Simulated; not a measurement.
# Simulated XPS, UPS and emission spectra of TlClO3, part 2 of 2

Aim: the valence spectrum of TlClO3 from He I to hard X-rays, and which orbitals make each feature.

DFT, PBEsol, plane-wave PAW, default files, scalar-relativistic (the session's first sound run).

So far. Step 2 (Self-consistent run, DOS and bands): At this level the gap is 4.19 eV on the path.

### Step 3. With spin–orbit coupling

This step: DFT, PBEsol, plane-wave PAW, default files, with spin-orbit coupling.

Spin–orbit coupling splits and shifts levels of heavy atoms, so the bands are solved again with spinors.

Input file input.yaml:

```yaml
crystal:
  lattice:
    - [3.0581877643, 1.765645529, 2.908599315]
    - [-3.0581877643, 1.765645529, 2.908599315]
    - [0.0, -3.5312910579, 2.908599315]
  atoms:
    - { symbol: Tl, position: [0.999344, 0.999344, 0.999344] }
    - { symbol: Cl, position: [0.511158, 0.511158, 0.511158] }
    - { symbol: O, position: [0.444228, 0.841042, 0.444228] }
    - { symbol: O, position: [0.444228, 0.444228, 0.841042] }
    - { symbol: O, position: [0.841042, 0.444228, 0.444228] }
kpoints:
  mp_grid: { grid: [6, 6, 6] }
  band_path:
    path:
      - [[0.0, 0.0, 0.0], [0.5, 0.5, 0.5], [0.587666, 0.412334, 0.5]]
      - [[0.5, -0.412334, 0.412334], [0.5, 0.0, 0.0], [0.0, 0.0, 0.0], [0.456167, -0.456167, 0.0]]
      - [[0.543833, 0.0, 0.456167], [0.5, 0.0, 0.5], [0.0, 0.0, 0.0]]
    npoints: 12
scf:
  occupations: { method: fermi_dirac, width: 0.02 }
  n_extra_bands: 28
hamiltonian:
  xc: pbesol
  pseudopotentials: { kind: paw_fr }
output:
  forces: true
  stress: true
  dos:
    projected: true
    de: 0.05
    e_range: [-28, 12]
    nscf_kmesh: { grid: [10, 10, 10] }
    method: { smearing: { sigma: 0.08, scheme: gaussian } }
  fatbands: true
magnetization:
  noncollinear: true
  spin_orbit: true
```

On the command line:

```console
dft run input.yaml --threads 2 --pin off --max-ram 4096MiB --backend cpu --events-out ev --progress --plain --runs-dir out
```

The job ended after 5.5 min (2 threads of Arm Neoverse N1, shared host; peak memory 0.92 GiB; 11 min of CPU time).

Numbers from this step:

```yaml
free_energy: -14067.8184 eV
fermi_energy: 4.880 eV
pressure: -2.099 GPa
gap_on_the_k_mesh: 3.891 eV
gap_on_the_path: 3.876 eV
least_direct_gap_on_the_path: 3.885 eV
valence_top_on_path: 0.0098 eV
```

The electronic bands at the labelled points (eV, zero at the valence-band maximum; v1 is the highest filled band, c1 the lowest empty one):

```
     point     v4     v3     v2     v1    c1    c2    c3    c4
         Γ  -0.49  -0.49  -0.47  -0.47  5.00  5.00  6.16  6.16
   halfway  -0.37  -0.37  -0.13  -0.13  4.25  4.25  5.25  5.25
         T  -0.26  -0.26   0.00   0.00  3.89  3.89  4.62  4.62
   halfway  -0.27  -0.27  -0.01   0.00  3.90  3.95  4.64  4.68
        H2  -0.30  -0.30  -0.02  -0.01  3.97  4.07  4.71  4.80
jump to H0  -0.30  -0.30  -0.02  -0.01  3.97  4.07  4.71  4.80
   halfway  -0.49  -0.49  -0.25  -0.23  4.45  4.53  5.40  5.51
         L  -0.51  -0.51  -0.21  -0.21  3.94  3.94  5.83  5.83
   halfway  -0.49  -0.49  -0.40  -0.39  4.61  4.63  5.92  6.03
         Γ  -0.49  -0.49  -0.47  -0.47  5.00  5.00  6.16  6.16
   halfway  -0.51  -0.51  -0.37  -0.36  4.62  4.72  5.69  5.70
        S0  -0.46  -0.46  -0.19  -0.19  4.44  4.48  5.33  5.35
jump to S2  -0.46  -0.46  -0.19  -0.19  4.44  4.48  5.33  5.35
   halfway  -0.46  -0.45  -0.18  -0.18  4.45  4.46  5.34  5.34
         F  -0.45  -0.45  -0.18  -0.18  4.45  4.45  5.34  5.34
   halfway  -0.46  -0.46  -0.27  -0.27  4.54  4.58  5.66  5.67
         Γ  -0.49  -0.49  -0.47  -0.47  5.00  5.00  6.16  6.16
```

Of the projections kept (Tl s, Tl p, Tl d, Cl s, Cl p, O s, O p, not projected), the largest for each band there; the rest of the weight can lie on other orbitals:

| point | v4 | v3 | v2 | v1 | c1 | c2 | c3 | c4 |
| --- | --- | --- | --- | --- | --- | --- | --- | --- |
| Γ | O p 0.76 | O p 0.76 | O p 0.99 | O p 0.99 | Tl p 0.81 | Tl p 0.81 | Tl p 0.52 | Tl p 0.52 |
| T | O p 1.00 | O p 1.00 | O p 0.62 | O p 0.62 | Tl p 0.70 | Tl p 0.70 | Tl p 0.42 | Tl p 0.42 |
| H2 | O p 0.99 | O p 0.99 | O p 0.64 | O p 0.65 | Tl p 0.72 | Tl p 0.70 | Tl p 0.45 | Tl p 0.38 |
| H0 | O p 0.99 | O p 0.99 | O p 0.64 | O p 0.65 | Tl p 0.72 | Tl p 0.70 | Tl p 0.45 | Tl p 0.38 |
| L | O p 0.99 | O p 0.99 | O p 0.68 | O p 0.68 | Tl p 0.80 | Tl p 0.80 | Cl p 0.39 | Cl p 0.39 |
| Γ | O p 0.76 | O p 0.76 | O p 0.99 | O p 0.99 | Tl p 0.81 | Tl p 0.81 | Tl p 0.52 | Tl p 0.52 |

This run's widths, added to any smearing of the DOS itself: Gaussian 0.3 eV, Lorentzian 0.2 eV plus 0.03 an eV of depth. Table of intensity by binding energy, zero at the valence-band maximum; values in % of the maximum within 13 eV:

```
binding energy (eV)  40.8 eV  1253.6 eV  1486.7 eV  8047.8 eV
                 -1     1.10      0.249      0.228      0.254
                  0     17.6       2.66       2.26       2.36
                  1     22.4       2.55       2.26       4.44
                  2     22.4       2.56       2.27       4.31
                  3     14.1       1.76       1.58       2.79
                  4     7.14       2.73       2.60       6.11
                  5     2.32       1.41       1.33       1.32
                  6     13.2       6.87       5.96       3.81
                  7     19.1       12.9       11.8       9.55
                  8     98.0       98.0       98.0       98.0
                  9     10.2       10.2       10.1       10.0
                 10     50.1       51.2       51.0       50.7
                 11     12.8       16.6       15.4       13.1
                 12     2.33       2.61       2.50       2.29
                 13     1.07       1.16       1.11       1.02
                 14    0.663      0.736      0.699      0.619
                 15    0.496      0.594      0.551      0.452
                 16    0.454      0.627      0.561      0.401
                 17    0.591      0.994      0.853      0.498
                 18     1.75       3.51       2.91       1.39
                 19     6.54       13.7       11.3       5.10
                 20    0.981       1.94       1.62      0.812
                 21    0.441      0.828      0.706      0.425
                 22    0.415      0.811      0.704      0.499
                 23    0.960       2.08       1.82       1.41
                 24     3.48       7.88       6.88       5.42
                 25    0.679       1.47       1.28       1.01
```

Spectra as before, but with a recipe of its own (widths, and in some runs the light), which changes peak heights and what is resolved: Gaussian 0.3 eV, Lorentzian 0.2 eV plus 0.03 times the binding energy, linear light, analyser at 10°, Fermi edge at 300 K; some photon energies differ too.

The two runs compared:

```
                         quantity  this run  base run  difference
             gap on the path (eV)    3.8761    4.1856      -0.309
least direct gap on the path (eV)    3.8849    4.2866      -0.402
           gap on the k-mesh (eV)    3.8906    4.1942      -0.304
```

The two runs differ clearly in the least direct gap on the path: 3.88 eV against 4.29 eV.

### Step 4. With LDA

This step: DFT, LDA, plane-wave PAW, default files, scalar-relativistic.

The run is repeated with LDA on the same cell, to see how much the levels hang on the functional.

Edit input.yaml of step 3 so:

```diff
@@ -21,6 +21,6 @@
   occupations: { method: fermi_dirac, width: 0.02 }
-  n_extra_bands: 28
+  n_extra_bands: 14
 hamiltonian:
-  xc: pbesol
-  pseudopotentials: { kind: paw_fr }
+  xc: lda
+  pseudopotentials: { kind: paw }
 output:
@@ -33,6 +33,2 @@
     nscf_kmesh: { grid: [10, 10, 10] }
-    method: { smearing: { sigma: 0.08, scheme: gaussian } }
   fatbands: true
-magnetization:
-  noncollinear: true
-  spin_orbit: true
```

Wall time 52 s (2 threads); peak memory 0.43 GiB.

Numbers from this step:

- free energy: -13850.0266 eV
- Fermi energy: 4.706 eV
- pressure: -4.869 GPa
- gap on the k-mesh: 4.101 eV
- gap on the path: 4.093 eV
- least direct gap on the path: 4.182 eV
- valence top on path: 0.0081 eV

The electronic bands at the labelled points (eV, zero at the valence-band maximum; v1 is the highest filled band, c1 the lowest empty one):

```
     point     v4     v3     v2     v1    c1    c2    c3    c4
         Γ  -1.56  -1.56  -0.50  -0.47  5.49  6.16  6.16  7.23
   halfway  -1.36  -1.36  -0.36  -0.14  4.61  5.21  5.21  6.70
         T  -1.14  -1.14  -0.26   0.00  4.18  4.53  4.53  6.44
   halfway  -1.16  -1.15  -0.27   0.00  4.23  4.56  4.56  6.42
        H2  -1.18  -1.16  -0.30  -0.01  4.35  4.65  4.66  6.36
jump to H0  -1.18  -1.16  -0.30  -0.01  4.35  4.65  4.66  6.36
   halfway  -1.53  -0.71  -0.49  -0.24  4.88  5.35  5.83  6.13
         L  -1.44  -0.59  -0.51  -0.23  4.10  5.80  6.40  6.70
   halfway  -1.50  -1.04  -0.49  -0.41  4.94  6.01  6.27  6.49
         Γ  -1.56  -1.56  -0.50  -0.47  5.49  6.16  6.16  7.23
   halfway  -1.56  -0.71  -0.51  -0.38  5.23  5.41  6.35  6.48
        S0  -1.40  -0.95  -0.46  -0.19  4.87  5.20  5.66  5.99
jump to S2  -1.40  -0.95  -0.46  -0.19  4.87  5.20  5.66  5.99
   halfway  -1.36  -1.00  -0.45  -0.19  4.85  5.21  5.64  5.97
         F  -1.35  -1.02  -0.45  -0.18  4.85  5.22  5.64  5.97
   halfway  -1.44  -1.17  -0.46  -0.28  4.95  5.59  6.03  6.29
         Γ  -1.56  -1.56  -0.50  -0.47  5.49  6.16  6.16  7.23
```

Of the projections kept (Tl s, Tl p, Tl d, Cl s, Cl p, O s, O p, not projected), the largest for each band there; the rest of the weight can lie on other orbitals:

```csv
point,v4,v3,v2,v1,c1,c2,c3,c4
Γ,O p 0.93,O p 0.93,O p 0.76,O p 0.99,Tl p 0.66,Tl p 0.53,Tl p 0.53,Tl p 0.39
T,O p 0.93,O p 0.93,O p 1.00,O p 0.62,Tl p 0.67,Tl p 0.35,Tl p 0.35,Tl p 0.53
H2,O p 0.88,O p 0.91,O p 0.99,O p 0.64,Tl p 0.67,Tl p 0.35,Tl p 0.38,Tl p 0.51
H0,O p 0.88,O p 0.91,O p 0.99,O p 0.64,Tl p 0.67,Tl p 0.35,Tl p 0.38,Tl p 0.51
L,O p 0.95,O p 0.72,O p 0.99,O p 0.68,Tl p 0.77,Cl p 0.41,Tl p 0.41,Tl p 0.93
Γ,O p 0.93,O p 0.93,O p 0.76,O p 0.99,Tl p 0.66,Tl p 0.53,Tl p 0.53,Tl p 0.39
```

The DOS has structure finer than the step of the table below, so its rows give means over 2 eV, whole bins alone (the curve runs from -25.3 to 14.0 eV). Peaks (eV: height): total -23.8: 19.7, -18.6: 26.9, -8.8: 99.6, -6.2: 14.9; O 2p -6.2: 7.37, -2.7: 5.48, -1.5: 7.25, -0.5: 12.4; Tl 5d -8.8: 98.6; Cl 3p -18.6: 6.59, -6.9: 2.48, -6.2: 3.94, 6.4: 1.49; O 2s -23.8: 6.74, -18.6: 18.4, -10.6: 3.23, -6.2: 2.97.

Table of DOS by E, zero at the valence-band maximum; means over each step; 7 of 8 lines; values in states/eV/cell:

| E (eV) | total | O 2p | Tl 5d | Cl 3p | O 2s | Tl 6s | Cl 3s |
| --- | --- | --- | --- | --- | --- | --- | --- |
| -24 | 1.000 | 0.130 | 0 | 0.0316 | 0.341 | 5.9e-4 | 0.466 |
| -22 | 0 | 0 | 0 | 0 | 0 | 0 | 0 |
| -20 | 0 | 0 | 0 | 0 | 0 | 0 | 0 |
| -18 | 2.00 | 0.101 | 5.4e-4 | 0.494 | 1.36 | 0.00106 | 2.7e-5 |
| -16 | 0 | 0 | 0 | 0 | 0 | 0 | 0 |
| -14 | 0 | 0 | 0 | 0 | 0 | 0 | 0 |
| -12 | 6.9e-4 | 1.1e-4 | 0 | 8.2e-5 | 3.2e-4 | 0 | 1.6e-4 |
| -10 | 1.000 | 0.147 | 0.00989 | 0.0946 | 0.472 | 0.00436 | 0.251 |
| -8 | 5.10 | 0.0659 | 4.95 | 0.0525 | 0.0136 | 0.00313 | 0.00370 |
| -6 | 2.90 | 1.36 | 0.0281 | 0.885 | 0.513 | 0.0236 | 0.0108 |
| -4 | 0.999 | 0.442 | 0.00106 | 0.0164 | 0.0145 | 0.485 | 0.00108 |
| -2 | 3.35 | 2.81 | 0.00733 | 0.0426 | 0.0135 | 0.241 | 0.00347 |
| 0 | 2.65 | 2.13 | 0.00200 | 0.115 | 0.00349 | 0.219 | 0.0721 |
| 2 | 0 | 0 | 0 | 0 | 0 | 0 | 0 |
| 4 | 1.03 | 0.123 | 2.9e-4 | 0.102 | 0.0731 | 0.00702 | 0.0101 |
| 6 | 3.95 | 0.897 | 6.5e-4 | 0.822 | 0.111 | 0.0125 | 0.0528 |
| 8 | 1.02 | 0.403 | 1.5e-4 | 0.192 | 0.0256 | 0.00129 | 0.105 |
| 10 | 1.07 | 0.0295 | 0 | 0.0102 | 0.00228 | 2.8e-4 | 0.00514 |
| 12 | 2.62 | 0.0615 | 0 | 0.0148 | 0.00367 | 2.1e-4 | 0.00363 |

This run's widths, added to any smearing of the DOS itself: Gaussian 0.45 eV, Lorentzian 0.2 eV plus 0.05 an eV of depth. Intensity against binding energy, zero at the valence-band maximum; values in % of the maximum within 13 eV:

| binding energy (eV) | 40.8 eV | 1253.6 eV | 1486.7 eV | 9251.7 eV |
| --- | --- | --- | --- | --- |
| -1 | 1.06 | 0.265 | 0.245 | 0.283 |
| 0 | 16.1 | 2.31 | 1.96 | 2.22 |
| 1 | 21.0 | 2.30 | 2.03 | 4.41 |
| 2 | 18.4 | 2.09 | 1.85 | 3.84 |
| 3 | 12.6 | 1.64 | 1.47 | 2.84 |
| 4 | 6.39 | 2.55 | 2.43 | 6.34 |
| 5 | 2.58 | 1.54 | 1.44 | 1.48 |
| 6 | 13.0 | 6.62 | 5.69 | 3.59 |
| 7 | 13.2 | 8.30 | 7.51 | 5.81 |
| 8 | 20.5 | 20.0 | 19.9 | 19.7 |
| 9 | 86.4 | 86.4 | 86.4 | 86.4 |
| 10 | 10.7 | 11.7 | 11.4 | 10.7 |
| 11 | 5.33 | 7.23 | 6.58 | 5.43 |
| 12 | 1.74 | 1.98 | 1.87 | 1.68 |
| 13 | 0.974 | 1.07 | 1.02 | 0.920 |
| 14 | 0.671 | 0.763 | 0.717 | 0.621 |
| 15 | 0.541 | 0.673 | 0.616 | 0.490 |
| 16 | 0.537 | 0.776 | 0.686 | 0.471 |
| 17 | 0.782 | 1.36 | 1.16 | 0.651 |
| 18 | 2.41 | 4.81 | 3.99 | 1.90 |
| 19 | 3.56 | 7.25 | 5.99 | 2.79 |
| 20 | 0.935 | 1.81 | 1.51 | 0.794 |
| 21 | 0.502 | 0.939 | 0.803 | 0.510 |
| 22 | 0.520 | 1.02 | 0.888 | 0.666 |
| 23 | 1.15 | 2.48 | 2.16 | 1.76 |
| 24 | 2.00 | 4.43 | 3.87 | 3.20 |
| 25 | 0.653 | 1.38 | 1.21 | 0.994 |

Spectra as before, but with a recipe of its own (widths, and in some runs the light), which changes peak heights and what is resolved: Gaussian 0.45 eV, Lorentzian 0.2 eV plus 0.05 times the binding energy, linear light, analyser at 10°, Fermi edge at 77 K; some photon energies differ too.

Side by side:

```csv
quantity,this run,base run,difference
gap on the path (eV),4.0926,4.1856,-0.0930
least direct gap on the path (eV),4.1818,4.2866,-0.105
gap on the k-mesh (eV),4.1007,4.1942,-0.0935
```

The two runs differ clearly in the least direct gap on the path: 4.18 eV against 4.29 eV.

At this level the gap is 4.09 eV on the path.

### Step 5. Another try

In this try the input is made faulty on purpose, to show what that does.

This step: DFT, PBEsol, plane-wave PAW, default files, scalar-relativistic; changed: basis.ecutwfc = "520 ev", scf.max_iter = 75.

Edit input.yaml of step 4 so:

```diff
@@ -13,8 +13,2 @@
   mp_grid: { grid: [6, 6, 6] }
-  band_path:
-    path:
-      - [[0.0, 0.0, 0.0], [0.5, 0.5, 0.5], [0.587666, 0.412334, 0.5]]
-      - [[0.5, -0.412334, 0.412334], [0.5, 0.0, 0.0], [0.0, 0.0, 0.0], [0.456167, -0.456167, 0.0]]
-      - [[0.543833, 0.0, 0.456167], [0.5, 0.0, 0.5], [0.0, 0.0, 0.0]]
-    npoints: 12
 scf:
@@ -22,4 +16,5 @@
   n_extra_bands: 14
+  max_iter: 75
 hamiltonian:
-  xc: lda
+  xc: pbesol
   pseudopotentials: { kind: paw }
@@ -33,2 +28,3 @@
     nscf_kmesh: { grid: [10, 10, 10] }
-  fatbands: true
+basis:
+  ecutwfc: "520 ev"
```

Wall time 0.03 s (2 threads); peak memory 0.022 GiB.

The program refused the input before any cycle.

The program's message: “Error: YAML parse error: error: line 30 column 12: unknown unit factor `ev` — a unit is read by its exact case: `eV` is a unit here, `ev` is not”

The change that led to it: basis.ecutwfc = "520 ev".

### Step 6. Other settings

This step: DFT, PBEsol, plane-wave PAW, default files, with spin-orbit coupling; changed: scf.eigensolver.kind = "davidson", basis.precision = "f64", basis.ecutwfc = "500 eV", hamiltonian.pseudopotentials = {"kind": "paw_fr"}, magnetization = {"noncollinear": true, "spin_orbit": true}.

Some settings are changed to see whether the read-outs move.

Edit input.yaml of step 5 so:

```diff
@@ -16,6 +16,6 @@
   n_extra_bands: 14
-  max_iter: 75
+  eigensolver: { kind: davidson }
 hamiltonian:
   xc: pbesol
-  pseudopotentials: { kind: paw }
+  pseudopotentials: { kind: paw_fr }
 output:
@@ -29,2 +29,6 @@
 basis:
-  ecutwfc: "520 ev"
+  precision: f64
+  ecutwfc: "500 eV"
+magnetization:
+  noncollinear: true
+  spin_orbit: true
```

Run time: 3.8 min. Hardware: 2 threads; peak memory 0.93 GiB.

Numbers from this step:

* free energy: -14067.8385 eV
* Fermi energy: 4.880 eV
* pressure: -2.086 GPa
* gap on the k-mesh: 3.890 eV

The DOS has structure finer than the step of the table below, so its rows give means over 1 eV, whole bins alone (the curve runs from -25.4 to 9.59 eV). Peaks (eV: height): total -23.9: 20, -18.8: 40.0, -10.2: 36.2, -8.0: 59.7; O 2p -2.7: 5.57, -1.5: 6.90, -0.5: 12.2, -0.2: 6.02; Tl 5d -10.2: 35.8, -8.0: 58.5; Cl 3p -18.8: 9.69, -6.9: 2.47, -6.2: 2.73, 6.2: 1.44; O 2s -23.9: 6.96, -18.8: 27.5.

The DOS by E, zero at the valence-band maximum; means over each step; 7 of 8 lines; values in states/eV/cell:

```csv
E (eV),total,O 2p,Tl 5d,Cl 3p,O 2s,Tl 6s,Cl 3s
-24,2.00,0.254,1.5e-4,0.0624,0.696,0.00116,0.925
-23,0,0,0,0,0,0,0
-22,0,0,0,0,0,0,0
-21,0,0,0,0,0,0,0
-20,0,0,0,0,0,0,0
-19,4.00,0.192,0.00106,0.969,2.75,0.00203,5.4e-5
-18,0,0,0,0,0,0,0
-17,0,0,0,0,0,0,0
-16,0,0,0,0,0,0,0
-15,0,0,0,0,0,0,0
-14,0,0,0,0,0,0,0
-13,0,0,0,0,0,0,0
-12,0,0,0,0,0,0,0
-11,2.00,0.291,0.0523,0.178,0.929,0.00778,0.503
-10,4.00,0.0159,3.94,0.00883,0.0223,2.2e-4,0.0122
-9,0,0,0,0,0,0,0
-8,6.00,0.0716,5.88,0.0347,0.0107,8.9e-4,0.00208
-7,2.79,1.20,0.0765,0.989,0.386,0.0261,0.0125
-6,3.21,1.57,0.0315,0.885,0.623,0.0210,0.0111
-5,0,0,0,0,0,0,0
-4,1.51,0.676,0.00190,0.0224,0.0181,0.741,0.00131
-3,2.39,1.94,0.00483,0.0145,0.0114,0.223,0.00115
-2,2.58,1.99,0.00527,0.0384,0.0159,0.359,0.00405
-1,4.21,3.45,0.00753,0.0674,0.00866,0.484,0.00872
0,3.30,2.71,0.00235,0.201,0.00405,0.0891,0.135
1,0,0,0,0,0,0,0
2,0,0,0,0,0,0,0
3,0,0,0,0,0,0,0
4,1.45,0.121,3.6e-4,0.0592,0.0746,0.00757,0.00921
5,1.87,0.336,4.3e-4,0.316,0.0986,0.0100,0.0153
6,4.18,1.03,6.8e-4,1.06,0.142,0.0131,0.0381
7,3.97,1.19,5.4e-4,0.727,0.0860,0.00999,0.228
8,0.524,0.170,6.3e-5,0.0720,0.00800,0.00100,0.0462
9,0,0,0,0,0,0,0
```

This run's widths, added to any smearing of the DOS itself: Gaussian 0.1 eV, Lorentzian 0.1 eV plus 0.03 an eV of depth. The intensity by binding energy, zero at the valence-band maximum; values in % of the maximum within 13 eV:

| binding energy (eV) | 60 eV | 1486.7 eV | 8047.8 eV |
| --- | --- | --- | --- |
| -1 | 0.329 | 0.102 | 0.102 |
| 0 | 6.40 | 1.22 | 1.08 |
| 1 | 9.46 | 1.45 | 2.61 |
| 2 | 14.4 | 1.93 | 3.09 |
| 3 | 5.43 | 0.853 | 1.29 |
| 4 | 3.39 | 1.44 | 3.15 |
| 5 | 0.984 | 0.643 | 0.611 |
| 6 | 5.66 | 2.79 | 1.78 |
| 7 | 10.9 | 6.81 | 5.26 |
| 8 | 98.4 | 98.4 | 98.4 |
| 9 | 5.15 | 5.11 | 5.04 |
| 10 | 36.7 | 37.0 | 36.8 |
| 11 | 7.49 | 8.44 | 7.00 |
| 12 | 1.20 | 1.24 | 1.14 |
| 13 | 0.551 | 0.560 | 0.516 |
| 14 | 0.344 | 0.351 | 0.312 |
| 15 | 0.261 | 0.273 | 0.226 |
| 16 | 0.247 | 0.273 | 0.196 |
| 17 | 0.340 | 0.404 | 0.235 |
| 18 | 1.07 | 1.36 | 0.634 |
| 19 | 5.20 | 6.70 | 2.93 |
| 20 | 0.581 | 0.740 | 0.363 |
| 21 | 0.253 | 0.328 | 0.194 |
| 22 | 0.232 | 0.327 | 0.227 |
| 23 | 0.533 | 0.844 | 0.634 |
| 24 | 2.52 | 4.16 | 3.17 |
| 25 | 0.371 | 0.590 | 0.448 |

Spectra as before, but with a recipe of its own (widths, and in some runs the light), which changes peak heights and what is resolved: Gaussian 0.1 eV, Lorentzian 0.1 eV plus 0.03 times the binding energy, linear light, analyser at 54.7°, Fermi edge at 300 K; some photon energies differ too.

The two runs compared:

```
              quantity  this run  base run  difference
gap on the k-mesh (eV)    3.8904    4.1942      -0.304
```

One result that differs is the gap on the k-mesh, 3.89 eV against 4.19 eV.

The gap on the k-mesh moves by 0.30 eV at most against the base run.

### Step 7. What came out

| Item | Value |
| --- | --- |
| least gap on the mesh and the path | 4.19 eV |
| strongest listed peak within 13 eV of the zero, at 1486.7 eV | 8.9 eV binding, mostly Tl 5d |
| Tl 5d centre of the filled part | -8.88 eV (10.0 states an atom) |
| PBEsol (53 s on 2 threads) | gap 4.19 eV, highest Al Kα peak within 13 eV at 8.9 eV (Tl 5d) |
| spin–orbit (5.5 min on 2 threads) | gap 3.88 eV, highest Al Kα peak within 13 eV at 8.0 eV (Tl 5d) |
| LDA (52 s on 2 threads) | gap 4.09 eV, highest Al Kα peak within 13 eV at 8.8 eV (Tl 5d) |
| other settings (3.8 min on 2 threads) | gap 3.89 eV, highest Al Kα peak within 13 eV at 8.0 eV (Tl 5d) |

**Reading.** TlClO3 is an insulator or semiconductor at the base level (gap 4.19 eV), and its valence spectrum changes with photon energy as the shells' cross sections do. At 1486.7 eV the valence spectrum has its highest listed peak within 13 eV at 8.9 eV (Tl 5d). The shell named is the one with most of the intensity, cross sections included, not always the one with most states there. With spin-orbit coupling on, the gap on the path moves from 4.19 to 3.88 eV. With LDA, the gap on the path moves from 4.19 to 4.09 eV. At 60 eV the area is led by Tl 5d (55 %), at 8047.8 eV by Tl 5d (81 %). Kohn–Sham levels aren't quasiparticle energies, so peak positions are approximate. Semilocal functionals underbind filled localised shells, so the Tl 5d peak should lie deeper in a measurement, and spin–orbit coupling splits d and f lines of heavy atoms. Each run has its own recipe for the spectra (widths, photon energies, in some runs the light), so peak heights and places can differ between runs for that reason too. The structure comes from a computed Materials Project entry, not from a measurement. Semilocal Kohn–Sham gaps are too small as a rule. Runs of this task that aren't shown: a run on the same cell and settings as one shown.

[Logs are printed without paths, hosts, clocks, repeated set-up lines and the standing remarks that a program may print on its own settings, such as how far it seeks lower states.]

[Hosts, paths, dates, database ids (printed as entryN), source tags and the programs' standing remarks are cut or masked in the printed files.]

[Maps of the electrostatic potential energy from the program leave out the sawtooth potential of an applied field or a dipole correction, so their vacuum need not be flat; work functions include it.]

[Peak lists hold at most the 14 tallest peaks of each spectrum; further lines can be left out.]
